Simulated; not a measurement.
## Na_i (8-fold void) (−1) in a 56-atom cell of Na2WO4 (Fd-3m)

Wanted: the geometry of Na_i (8-fold void) at charge −1 in Na2WO4 (Fd-3m), and the states that it brings. We take a cell of 56 host atoms with 1 Na put in.

Main program and level: unnamed code; plane-wave PAW DFT, PBEsol; relaxation and single points of a defect supercell at fixed charge in a uniform background.

## Step 1: Set-up

The cell holds 57 atoms: 17 Na, 8 W and 32 O. Cell: a = 9.109 Å, b = 9.109 Å, c = 9.109 Å, α = 90.0°, β = 90.0°, γ = 90.0°. It derives from Na2WO4 (space group Fd-3m). Nearest the centre at fractional (0.250, 0.250, 0.250): Na57 at 0.00 Å, Na13 at 1.97 Å, Na9 at 1.97 Å, Na5 at 1.97 Å, Na1 at 1.97 Å, O53 at 2.16 Å, O49 at 2.16 Å, O45 at 2.16 Å. The cell carries charge −1.

Screening for the image-charge correction: ε∞ = 2.87, ε0 = 6.09, from a response run on this crystal (DFPT, PBEsol) at that run's own cell.

The cell's shortest repeat is 9.1 Å.

## Step 2: Geometry, PBEsol

Each atom starts 0.05 Å or so off its site in a random direction: a symmetric start keeps its symmetry, and would miss off-centre moves and Jahn–Teller distortions. Forces are taken at one point at (¼, ¼, ¼). The cell holds 1 electron more than the neutral one, with a uniform background that keeps it neutral on the whole.

A first try with fixed occupations did not converge (60 cycles in all, 91 s). This run has a Fermi–Dirac width of 0.01 eV.

Contents of qm1.relax_smeared/input.yaml:

```yaml
crystal:
  lattice:
    - [9.1091061, 0.0, 0.0]
    - [0.0, 9.1091061, 0.0]
    - [0.0, 0.0, 9.1091061]
  atoms:
    - { symbol: Na, position: [0.125, 0.375, 0.375] }
    - { symbol: Na, position: [0.125, 0.875, 0.875] }
    - { symbol: Na, position: [0.625, 0.375, 0.875] }
    - { symbol: Na, position: [0.625, 0.875, 0.375] }
    - { symbol: Na, position: [0.375, 0.125, 0.375] }
    - { symbol: Na, position: [0.375, 0.625, 0.875] }
    - { symbol: Na, position: [0.875, 0.125, 0.875] }
    - { symbol: Na, position: [0.875, 0.625, 0.375] }
    - { symbol: Na, position: [0.375, 0.375, 0.125] }
    - { symbol: Na, position: [0.375, 0.875, 0.625] }
    - { symbol: Na, position: [0.875, 0.375, 0.625] }
    - { symbol: Na, position: [0.875, 0.875, 0.125] }
    - { symbol: Na, position: [0.125, 0.125, 0.125] }
    - { symbol: Na, position: [0.125, 0.625, 0.625] }
    - { symbol: Na, position: [0.625, 0.125, 0.625] }
    - { symbol: Na, position: [0.625, 0.625, 0.125] }
    - { symbol: W, position: [0.25, 0.25, 0.75] }
    - { symbol: W, position: [0.25, 0.75, 0.25] }
    - { symbol: W, position: [0.75, 0.25, 0.25] }
    - { symbol: W, position: [0.75, 0.75, 0.75] }
    - { symbol: W, position: [0.0, 0.0, 0.5] }
    - { symbol: W, position: [0.0, 0.5, 0.0] }
    - { symbol: W, position: [0.5, 0.0, 0.0] }
    - { symbol: W, position: [0.5, 0.5, 0.5] }
    - { symbol: O, position: [0.36328797, 0.13671203, 0.63671203] }
    - { symbol: O, position: [0.36328797, 0.63671203, 0.13671203] }
    - { symbol: O, position: [0.86328797, 0.13671203, 0.13671203] }
    - { symbol: O, position: [0.86328797, 0.63671203, 0.63671203] }
    - { symbol: O, position: [0.13671203, 0.36328797, 0.63671203] }
    - { symbol: O, position: [0.13671203, 0.86328797, 0.13671203] }
    - { symbol: O, position: [0.63671203, 0.36328797, 0.13671203] }
    - { symbol: O, position: [0.63671203, 0.86328797, 0.63671203] }
    - { symbol: O, position: [0.13671203, 0.13671203, 0.86328797] }
    - { symbol: O, position: [0.13671203, 0.63671203, 0.36328797] }
    - { symbol: O, position: [0.63671203, 0.13671203, 0.36328797] }
    - { symbol: O, position: [0.63671203, 0.63671203, 0.86328797] }
    - { symbol: O, position: [0.36328797, 0.36328797, 0.86328797] }
    - { symbol: O, position: [0.36328797, 0.86328797, 0.36328797] }
    - { symbol: O, position: [0.86328797, 0.36328797, 0.36328797] }
    - { symbol: O, position: [0.86328797, 0.86328797, 0.86328797] }
    - { symbol: O, position: [0.38671203, 0.11328797, 0.11328797] }
    - { symbol: O, position: [0.38671203, 0.61328797, 0.61328797] }
    - { symbol: O, position: [0.88671203, 0.11328797, 0.61328797] }
    - { symbol: O, position: [0.88671203, 0.61328797, 0.11328797] }
    - { symbol: O, position: [0.11328797, 0.38671203, 0.11328797] }
    - { symbol: O, position: [0.11328797, 0.88671203, 0.61328797] }
    - { symbol: O, position: [0.61328797, 0.38671203, 0.61328797] }
    - { symbol: O, position: [0.61328797, 0.88671203, 0.11328797] }
    - { symbol: O, position: [0.11328797, 0.11328797, 0.38671203] }
    - { symbol: O, position: [0.11328797, 0.61328797, 0.88671203] }
    - { symbol: O, position: [0.61328797, 0.11328797, 0.88671203] }
    - { symbol: O, position: [0.61328797, 0.61328797, 0.38671203] }
    - { symbol: O, position: [0.38671203, 0.38671203, 0.38671203] }
    - { symbol: O, position: [0.38671203, 0.88671203, 0.88671203] }
    - { symbol: O, position: [0.88671203, 0.38671203, 0.88671203] }
    - { symbol: O, position: [0.88671203, 0.88671203, 0.38671203] }
  supercell: [1, 1, 1]
  defects: [{ interstitial: { symbol: Na, position: [0.25, 0.25, 0.25] } }]
total_charge: -1
basis:
  ecutwfc: 420
  xc_grid: 2
hamiltonian:
  xc: pbesol
kpoints:
  mp_grid: { grid: [1, 1, 1], shift: [0.25, 0.25, 0.25] }
scf:
  occupations: { method: fermi_dirac, width: 0.01 }
  max_iter: 60
output:
  forces: true
  charged_corrections: { epsilon: 2.87, static_epsilon: 6.09 }
relax:
  f_tol: 0.02
  max_steps: 80
  random_displacement: { amplitude: 0.05, seed: 763 }
checkpoint:
  write: "../qm1.relax_smeared.run"
  compress: false
  write_wavefunctions: true
  write_every: 100000
```

Command:

```
$ dft run input.yaml --threads 4 --pin off --max-ram 7536MiB --backend cpu --events-out ev --progress --plain --runs-dir out
```

Numbers of over 12 decimals in the logs are rounded to 6 here.

What it wrote:

```text
[... repeated set-up lines and file paths are left out, and long positions are rounded to six places ...]
Engine: dft, aarch64-unknown-linux-gnu
Pseudopotentials: kind: paw
Pseudopotential: Na, paw, valence charge 9, recommended cutoff 420 eV (normal), Na.paw
Pseudopotential: W, paw, valence charge 14, recommended cutoff 420 eV (normal), W.paw
Pseudopotential: O, paw, valence charge 6, recommended cutoff 420 eV (normal), O.paw
Functional definition: PBEsol
  exchange = pbesol_x
  correlation = pbesol_c
Crystal: 57 atoms, lattice volume = 755.835 Å³
Basis set: ecut = 420 eV, 14771 PW (Γ), exchange–correlation on 128×128×128 points (8 copies of the dense FFT grid, shifted against one another)
Bands: 286, of which v1, the nominal top of the filled ones, is band 229 counted from 1 (228 counted from 0)
Symmetry: 1 space group operations
k-points: 1
Non-local potential: Na, projectors of the file, l = 0: 3, l = 1: 2, l = 2: 1
Non-local potential: W, projectors of the file, l = 0: 3, l = 1: 2, l = 2: 2, l = 3: 1
Non-local potential: O, projectors of the file, l = 0: 2, l = 1: 2, l = 2: 1
PAW form: soft (Blöchl's): semilocal exchange-correlation on the pseudo side does not see the compensation charge
PAW frozen core: Na, regenerated for the run's functional, and the local potential with it (the file was generated under x = pbe(κ = 0.804, μ = 0.219515), c = pbe(β = 0.066725))
PAW frozen core: W, regenerated for the run's functional, and the local potential with it (the file was generated under x = pbe(κ = 0.804, μ = 0.219515), c = pbe(β = 0.066725))
PAW frozen core: O, regenerated for the run's functional, and the local potential with it (the file was generated under x = pbe(κ = 0.804, μ = 0.219515), c = pbe(β = 0.066725))
PAW one-centre angular grid: Na, 110 points (default); XC on 64 Gauss nodes
PAW one-centre angular grid: W, 590 points (default); XC on 64 Gauss nodes
PAW one-centre angular grid: O, 110 points (default); XC on 64 Gauss nodes
Initial density: superposition of atomic densities (neutral atoms scaled as one to the charged cell's electrons: chi_scale 0, normalization atom), corrected by the library's trained network
Initial wavefunctions: pseudopotential atomic-orbital guess
Functional: x = pbesol(κ = 0.804, μ = 0.123457), c = pbesol(β = 0.046)
SCF iter   1: F=—  HF=-130155.959653 eV  |F-HF|=—  |Δ(HF+E_count)|=         —  Δρ=9.77e-1  dr2=4.36e4  ethr=1.77e-3  ⟨swp⟩=28.0  Hψ=4045  notcnv=0  defer=45
preconditioner: auto → LDOS  [insulator: Δε(μ)=0.086 eV  Ē_g=16.859 eV  σ=0.010 eV  W_gap=0.97  n_scr=202 (ndim 8)  ℏωp=24.1 eV  f_vac=0.165  D(μ)=5.34/eV (n_scr^D=18)  ε∞_Penn≈3.0  β→1.0]
SCF iter   2: F=—  HF=-149727.682461 eV  |F-HF|=—  |Δ(HF+E_count)|=    1.96e4  Δρ=1.80e0  dr2=9.45e4  ethr=1.77e-3  ⟨swp⟩=46.0  Hψ=9444  notcnv=16  defer=56
SCF iter   3: F=—  HF=-134259.666175 eV  |F-HF|=—  |Δ(HF+E_count)|=    1.55e4  Δρ=1.17e0  dr2=3.60e4  ethr=1.77e-3  ⟨swp⟩=30.0  Hψ=7676  notcnv=0  defer=57
SCF iter   4: F=—  HF=-127055.367977 eV  |F-HF|=—  |Δ(HF+E_count)|=    7.20e3  Δρ=7.00e-1  dr2=1.25e4  ethr=1.77e-3  ⟨swp⟩=24.0  Hψ=6067  notcnv=0  defer=55
SCF iter   5: F=—  HF=-125589.676079 eV  |F-HF|=—  |Δ(HF+E_count)|=    1.47e3  Δρ=4.01e-1  dr2=2.26e3  ethr=1.77e-3  ⟨swp⟩=27.0  Hψ=5064  notcnv=0  defer=49
SCF iter   6: F=—  HF=-125333.332206 eV  |F-HF|=—  |Δ(HF+E_count)|=    2.56e2  Δρ=2.78e-1  dr2=5.87e2  ethr=1.77e-3  ⟨swp⟩=16.0  Hψ=1915  notcnv=0  defer=54
SCF iter   7: F=—  HF=-125216.767788 eV  |F-HF|=—  |Δ(HF+E_count)|=    1.17e2  Δρ=1.57e-1  dr2=4.43e2  ethr=1.77e-3  ⟨swp⟩=14.0  Hψ=1525  notcnv=0  defer=54
SCF iter   8: F=—  HF=-125146.324030 eV  |F-HF|=—  |Δ(HF+E_count)|=    7.04e1  Δρ=1.29e-1  dr2=2.24e2  ethr=1.77e-3  ⟨swp⟩=16.0  Hψ=1877  notcnv=0  defer=53
SCF iter   9: F=—  HF=-125123.583957 eV  |F-HF|=—  |Δ(HF+E_count)|=    2.27e1  Δρ=6.10e-2  dr2=5.00e1  ethr=1.77e-3  ⟨swp⟩=29.0  Hψ=2520  notcnv=0  defer=47
SCF iter  10: F=—  HF=-125118.406366 eV  |F-HF|=—  |Δ(HF+E_count)|=    5.18e0  Δρ=5.09e-2  dr2=3.64e1  ethr=1.77e-3  ⟨swp⟩=22.0  Hψ=1424  notcnv=0  defer=50
SCF iter  11: F=—  HF=-125115.572345 eV  |F-HF|=—  |Δ(HF+E_count)|=    2.83e0  Δρ=4.03e-2  dr2=2.33e1  ethr=1.77e-3  ⟨swp⟩=9.0  Hψ=613  notcnv=0  defer=52
SCF iter  12: F=—  HF=-125115.071825 eV  |F-HF|=—  |Δ(HF+E_count)|=   5.01e-1  Δρ=3.47e-2  dr2=2.18e1  ethr=1.77e-3  ⟨swp⟩=12.0  Hψ=1595  notcnv=0  defer=54
SCF iter  13: F=—  HF=-125113.585423 eV  |F-HF|=—  |Δ(HF+E_count)|=    1.49e0  Δρ=3.06e-2  dr2=1.80e1  ethr=1.77e-3  ⟨swp⟩=8.0  Hψ=477  notcnv=0  defer=56
SCF iter  14: F=—  HF=-125112.920626 eV  |F-HF|=—  |Δ(HF+E_count)|=   6.65e-1  Δρ=3.00e-2  dr2=1.50e1  ethr=1.77e-3  ⟨swp⟩=7.0  Hψ=431  notcnv=0  defer=56
SCF iter  15: F=—  HF=-125113.008292 eV  |F-HF|=—  |Δ(HF+E_count)|=   8.77e-2  Δρ=2.52e-2  dr2=1.22e1  ethr=1.77e-3  ⟨swp⟩=6.0  Hψ=769  notcnv=0  defer=56
SCF iter  16: F=—  HF=-125113.032244 eV  |F-HF|=—  |Δ(HF+E_count)|=   2.40e-2  Δρ=2.78e-2  dr2=1.43e1  ethr=1.77e-3  ⟨swp⟩=27.0  Hψ=1893  notcnv=0  defer=46
SCF iter  17: F=—  HF=-125112.414112 eV  |F-HF|=—  |Δ(HF+E_count)|=   6.18e-1  Δρ=1.88e-2  dr2=7.65e0  ethr=1.77e-3  ⟨swp⟩=7.0  Hψ=314  notcnv=0  defer=49
SCF iter  18: F=—  HF=-125112.883418 eV  |F-HF|=—  |Δ(HF+E_count)|=   4.69e-1  Δρ=2.37e-2  dr2=1.25e1  ethr=1.67e-3  ⟨swp⟩=8.0  Hψ=425  notcnv=0  defer=48
SCF iter  19: F=—  HF=-125112.442977 eV  |F-HF|=—  |Δ(HF+E_count)|=   4.40e-1  Δρ=1.79e-2  dr2=7.10e0  ethr=1.67e-3  ⟨swp⟩=4.0  Hψ=371  notcnv=0  defer=50
SCF iter  20: F=—  HF=-125112.400879 eV  |F-HF|=—  |Δ(HF+E_count)|=   4.21e-2  Δρ=1.98e-2  dr2=9.78e0  ethr=1.55e-3  ⟨swp⟩=4.0  Hψ=283  notcnv=0  defer=51
SCF iter  21: F=—  HF=-125112.124801 eV  |F-HF|=—  |Δ(HF+E_count)|=   2.76e-1  Δρ=9.46e-3  dr2=1.69e0  ethr=1.55e-3  ⟨swp⟩=4.0  Hψ=359  notcnv=0  defer=51
SCF iter  22: F=—  HF=-125112.087160 eV  |F-HF|=—  |Δ(HF+E_count)|=   3.76e-2  Δρ=7.26e-3  dr2=9.45e-1  ethr=3.69e-4  ⟨swp⟩=12.0  Hψ=644  notcnv=0  defer=50
SCF iter  23: F=—  HF=-125112.030283 eV  |F-HF|=—  |Δ(HF+E_count)|=   5.69e-2  Δρ=4.88e-3  dr2=3.89e-1  ethr=2.06e-4  ⟨swp⟩=4.0  Hψ=362  notcnv=0  defer=53
SCF iter  24: F=—  HF=-125112.014472 eV  |F-HF|=—  |Δ(HF+E_count)|=   1.58e-2  Δρ=3.10e-3  dr2=1.17e-1  ethr=8.49e-5  ⟨swp⟩=8.0  Hψ=413  notcnv=0  defer=52
SCF iter  25: F=—  HF=-125112.010620 eV  |F-HF|=—  |Δ(HF+E_count)|=   3.85e-3  Δρ=2.13e-3  dr2=5.58e-2  ethr=2.55e-5  ⟨swp⟩=8.0  Hψ=332  notcnv=0  defer=49
SCF iter  26: F=—  HF=-125112.013050 eV  |F-HF|=—  |Δ(HF+E_count)|=   2.43e-3  Δρ=2.37e-3  dr2=1.14e-1  ethr=1.22e-5  ⟨swp⟩=4.0  Hψ=371  notcnv=0  defer=52
[...]
relax step  23: F+E_penalty+E_count = -125116.41749841 eV  Δ(F+E_penalty+E_count) = -1.016e-1 eV  max|allowed force component| = 4.460e-1 eV/Å  Δτ_max = 0.1886 Å  (7 SCF iters, dr2 threshold 1.00e-4 eV, accepted)
relax step  24: F+E_penalty+E_count = -125116.54275642 eV  Δ(F+E_penalty+E_count) = -1.253e-1 eV  max|allowed force component| = 3.845e-1 eV/Å  Δτ_max = 0.1970 Å  (6 SCF iters, dr2 threshold 8.24e-5 eV, accepted)
relax step  25: F+E_penalty+E_count = -125116.67795415 eV  Δ(F+E_penalty+E_count) = -1.352e-1 eV  max|allowed force component| = 4.132e-1 eV/Å  Δτ_max = 0.1972 Å  (7 SCF iters, dr2 threshold 6.12e-5 eV, accepted)
relax step  26: F+E_penalty+E_count = -125116.82042311 eV  Δ(F+E_penalty+E_count) = -1.425e-1 eV  max|allowed force component| = 3.786e-1 eV/Å  Δτ_max = 0.1945 Å  (6 SCF iters, dr2 threshold 1.00e-4 eV, accepted)
relax step  27: F+E_penalty+E_count = -125116.95710977 eV  Δ(F+E_penalty+E_count) = -1.367e-1 eV  max|allowed force component| = 2.814e-1 eV/Å  Δτ_max = 0.1950 Å  (6 SCF iters, dr2 threshold 1.00e-4 eV, accepted)
relax step  28: F+E_penalty+E_count = -125117.10142744 eV  Δ(F+E_penalty+E_count) = -1.443e-1 eV  max|allowed force component| = 2.372e-1 eV/Å  Δτ_max = 0.2000 Å  (7 SCF iters, dr2 threshold 4.38e-5 eV, accepted)
relax step  29: F+E_penalty+E_count = -125117.20282568 eV  Δ(F+E_penalty+E_count) = -1.014e-1 eV  max|allowed force component| = 1.954e-1 eV/Å  Δτ_max = 0.1953 Å  (7 SCF iters, dr2 threshold 3.11e-5 eV, accepted)
relax step  30: F+E_penalty+E_count = -125117.27431309 eV  Δ(F+E_penalty+E_count) = -7.149e-2 eV  max|allowed force component| = 2.281e-1 eV/Å  Δτ_max = 0.2000 Å  (7 SCF iters, dr2 threshold 2.59e-5 eV, accepted)
relax step  31: F+E_penalty+E_count = -125117.30466020 eV  Δ(F+E_penalty+E_count) = -3.035e-2 eV  max|allowed force component| = 1.726e-1 eV/Å  Δτ_max = 0.1950 Å  (7 SCF iters, dr2 threshold 3.53e-5 eV, accepted)
relax step  32: F+E_penalty+E_count = -125117.26524084 eV  Δ(F+E_penalty+E_count) = +3.942e-2 eV  max|allowed force component| = 6.125e-1 eV/Å  Δτ_max = 0.2000 Å  (8 SCF iters, dr2 threshold 1.71e-5 eV, rejected (line search))
relax step  33: F+E_penalty+E_count = -125117.32092984 eV  Δ(F+E_penalty+E_count) = -1.627e-2 eV  max|allowed force component| = 1.223e-1 eV/Å  Δτ_max = 0.0914 Å  (10 SCF iters, accepted)
relax step  34: F+E_penalty+E_count = -125117.32312159 eV  Δ(F+E_penalty+E_count) = -2.192e-3 eV  max|allowed force component| = 5.738e-2 eV/Å  Δτ_max = 0.0161 Å  (6 SCF iters, dr2 threshold 7.51e-6 eV, accepted)
relax step  35: F+E_penalty+E_count = -125117.32412850 eV  Δ(F+E_penalty+E_count) = -1.007e-3 eV  max|allowed force component| = 1.659e-2 eV/Å  Δτ_max = 0.0132 Å  (7 SCF iters, dr2 threshold 7.24e-7 eV, accepted)
iter 1 solved again at ethr=2.38e-10 eV; its pass at ethr=3.10e-3 eV (dr2=1.09e-6 eV) is discarded
SCF iter   1: F=—  HF=-125117.324626 eV  |F-HF|=—  |Δ(HF+E_count)|=         —  Δρ=1.67e-5  dr2=1.13e-6  ethr=2.38e-10  ⟨swp⟩=3.0  Hψ=965  notcnv=0  defer=44
SCF iter   2: F=—  HF=-125117.324128 eV  |F-HF|=—  |Δ(HF+E_count)|=   4.97e-4  Δρ=9.46e-6  dr2=3.97e-7  ethr=2.38e-10  ⟨swp⟩=3.0  Hψ=633  notcnv=0  defer=44
SCF iter   3: F=—  HF=-125117.324128 eV  |F-HF|=—  |Δ(HF+E_count)|=   4.97e-8  Δρ=5.27e-6  dr2=1.33e-7  ethr=8.67e-11  ⟨swp⟩=2.0  Hψ=413  notcnv=0  defer=44
SCF iter   4: F=-125117.324129 eV  HF=-125117.324128 eV  |F-HF|=2.61e-8  |Δ(HF+E_count)|=   6.34e-8  Δρ=3.49e-6  dr2=6.23e-8  ethr=2.18e-11  ⟨swp⟩=3.0  Hψ=737  notcnv=0
SCF 36 converged in 4 iterations: F = -125117.324129 eV  dr2 = 6.23e-8
relax step  36: F+E_penalty+E_count = -125117.32412851 eV  Δ(F+E_penalty+E_count) = -1.100e-8 eV  max|allowed force component| = 1.654e-2 eV/Å  Δτ_max = 0.0000 Å  (4 SCF iters, accepted)
NSCF: frozen V_eff on 1 k-points
the band table was solved once a step of the walk had ended and its energy, with any forces and stress, was formed, with the checks that follow a solve (973 applications of the Hamiltonian). They found nothing against the state; [...]
SCF converged after 4 iterations
Free energy (F): -125117.324129 eV
Harris-Foulkes:  -125117.324128 eV  (|F-HF|=2.61e-8)
Internal energy: -125117.324129 eV  (E = F + TS)
E sigma→0 (E₀):  -125117.324129 eV
Fermi energy:    9.129246 eV
--- Per-component energies (eV) ---
  E_band       = -5865.251341
  E_kinetic    = 11236.997456
  E_local      = -41161.876820  (includes V_loc(G=0)·N_el)
  E_nonlocal   = 3541.609190
  E_hartree    = 14531.897899
  E_xc         = -5101.647987
  E_vxc        = -5736.871202  (∫ρ·V_xc dr)
  E_paw        = -76665.559069  (= ΣΔE_a)
  E_vpaw       = -2808.984609  (= ΣTr[D̂ρ^β])
  E_aug_tail   = 0.077688  (compensation charges beyond the density's cutoff)
  E_ewald      = -31502.655830
  E_core_change = 3.833345  (= ΣΔE_core)
  E_smearing   = -0.000000  (= −TS)
  E_closure    = -0.000000  (closes the sum)
  E_deformation_potential = -14.543803  (in the stress; not in F)
  Σ components = -125117.324129   (vs F -125117.324129, Δ=0.00e0)
--- Forces (eV/Å), atoms counted from 1 ---
  atom   1  Na    -0.00729384     0.00162452     0.00057621
  atom   2  Na    -0.00518329     0.00596641     0.00554743
  [... 2 atoms left out ...]
  atom   5  Na     0.00169131    -0.00733183     0.00067347
  [... 3 atoms left out ...]
  atom   9  Na     0.00646878     0.00723938     0.00140840
  [... 3 atoms left out ...]
  atom  13  Na    -0.01171005    -0.01165728    -0.00421158
  [... 17 atoms left out ...]
  atom  31  O      0.00563967     0.00127231    -0.00284762
  [... 9 atoms left out ...]
  atom  41  O     -0.01140869     0.00814871     0.00849802
  [... 3 atoms left out ...]
  atom  45  O      0.00793054    -0.01126260     0.00824969
  [... 3 atoms left out ...]
  atom  49  O     -0.00108808    -0.00106668     0.01075610
  [... 3 atoms left out ...]
  atom  53  O      0.00244622     0.00244653    -0.01294672
  [... 3 atoms left out ...]
  atom  57  Na     0.00125087     0.00040753     0.01488392
  max |Σ_I F_I| component: 1.47e-4 eV/Å
--- Charged-cell corrections in eV (Makov–Payne, q = -1.000 e, ε = 6.090) ---
  F (periodic)     = -125117.324129  (uncorrected; the corrections below are reported, never added to it)
  E_corr1          = +0.368242  (monopole, q²α_M/2εL)
  F Makov-Payne    = -125116.955886  (F + E_corr1; no measured alignment; for a localised charge, not one spread in a band: unchecked)
  no potential alignment in this run, which stands beside a crystal: run the host's input off dft write-host-input, and read the two finished runs by dft place-levels (neither reads a slab, a wire or a sheet, whose cell leaves a vacuum)
--- Band table (eV) ---
  k-point 0: bands = ["-68.5582", "-68.5571", "-68.4981", "-68.4976", [... 278 left out ...] "14.7073", "14.7793", "14.8875", "14.9317"]
--- Relaxed structure (36 steps of the walk, 33 accepted, 0 SCFs on fresh bases) ---
  F+E_penalty+E_count = -125117.32412851 eV   max|allowed force component| = 1.654e-2 eV/Å
  atoms:
    - { symbol: Na, position: [0.113405, 0.361757, 0.390393] }
    - { symbol: Na, position: [0.124807, 0.877450, 0.866005] }
    [... 2 atoms left out ...]
    - { symbol: Na, position: [0.361686, 0.113513, 0.390386] }
    [... 3 atoms left out ...]
    - { symbol: Na, position: [0.337861, 0.337188, -0.004026] }
    [... 3 atoms left out ...]
    - { symbol: Na, position: [0.122025, 0.122168, 0.113466] }
    [... 17 atoms left out ...]
    - { symbol: O, position: [0.630998, 0.364823, 0.131432] }
    [... 9 atoms left out ...]
    - { symbol: O, position: [0.386337, 0.123161, 0.118450] }
    [... 3 atoms left out ...]
    - { symbol: O, position: [0.123689, 0.386416, 0.118398] }
    [... 3 atoms left out ...]
    - { symbol: O, position: [0.101954, 0.102095, 0.369684] }
    [... 3 atoms left out ...]
    - { symbol: O, position: [0.357169, 0.357189, 0.457106] }
    [... 3 atoms left out ...]
    - { symbol: Na, position: [0.431815, 0.432427, 0.249750] }
```

Elapsed: 8.3 min, on 4 threads of Arm Neoverse V1, shared host; peak memory 1.5 GiB; 32 min of CPU time.

The steps of the relaxation (22 of 36):

| step | energy less that of the first step (eV) | largest force component (eV/Å) |
| --- | --- | --- |
| 1 | 0.0000 | 5.8045 |
| 3 | -3.4196 | 0.3941 |
| 4 | -3.5159 | 0.3379 |
| 6 | -3.4505 | 0.4411 |
| 8 | -3.6203 | 0.2767 |
| 9 | -3.6666 | 0.0499 |
| 11 | -3.6967 | 0.1386 |
| 13 | -3.7968 | 0.8816 |
| 14 | -3.9845 | 0.3114 |
| 16 | -4.0971 | 0.2045 |
| 18 | -4.1424 | 0.1012 |
| 19 | -4.1521 | 0.0918 |
| 21 | -4.2352 | 0.6732 |
| 23 | -4.4016 | 0.4460 |
| 24 | -4.5269 | 0.3845 |
| 26 | -4.8046 | 0.3786 |
| 28 | -5.0856 | 0.2372 |
| 29 | -5.1870 | 0.1954 |
| 31 | -5.2888 | 0.1726 |
| 33 | -5.3051 | 0.1223 |
| 34 | -5.3073 | 0.0574 |
| 36 | -5.3083 | 0.0165 |

Relaxation steps 6, 8, 32 were tried and not accepted.

The atoms that moved most (Å, from the sites as typed, ahead of the random displacement, the mean shift of all atoms taken out):

| atom | dx | dy | dz | length |
| --- | --- | --- | --- | --- |
| Na57 | 1.656 | 1.661 | 0.001 | 2.345 |
| Na9 | -0.339 | -0.345 | -1.172 | 1.268 |
| O37 | 0.282 | 0.281 | -0.903 | 0.987 |
| O53 | -0.270 | -0.270 | 0.645 | 0.749 |
| W24 | -0.207 | -0.207 | 0.559 | 0.631 |
| O52 | -0.348 | -0.348 | 0.216 | 0.538 |
| W17 | -0.097 | -0.097 | -0.281 | 0.313 |
| O29 | -0.223 | 0.132 | 0.108 | 0.281 |

The largest force component ends at 0.0165 eV/Å, within the tolerance of 0.02 eV/Å. The energy fell by 5.31 eV, counted from the randomly displaced start.

Neighbours of Na57 at the end:

| atom | distance (Å) |
| --- | --- |
| O53 | 2.121 |
| O26 | 2.197 |
| O31 | 2.198 |
| O52 | 2.351 |
| Na9 | 2.613 |
| Na16 | 2.827 |
| W24 | 2.894 |
| O45 | 3.080 |
| O41 | 3.088 |

(Continued in part 2 of 2.)

[Logs are printed without paths, hosts, clocks, repeated set-up lines and the standing remarks that a program may print on its own settings, such as how far it seeks lower states.]

[Hosts, paths, dates, database ids (printed as entryN), source tags and the programs' standing remarks are cut or masked in the printed files.]

[A defect's name tells the site on which it was built; relaxed atoms can leave that site.]

[For some hosts the program warned that the k-mesh of the response run may be too coarse for force constants and the static dielectric constant; such warnings are not shown here.]
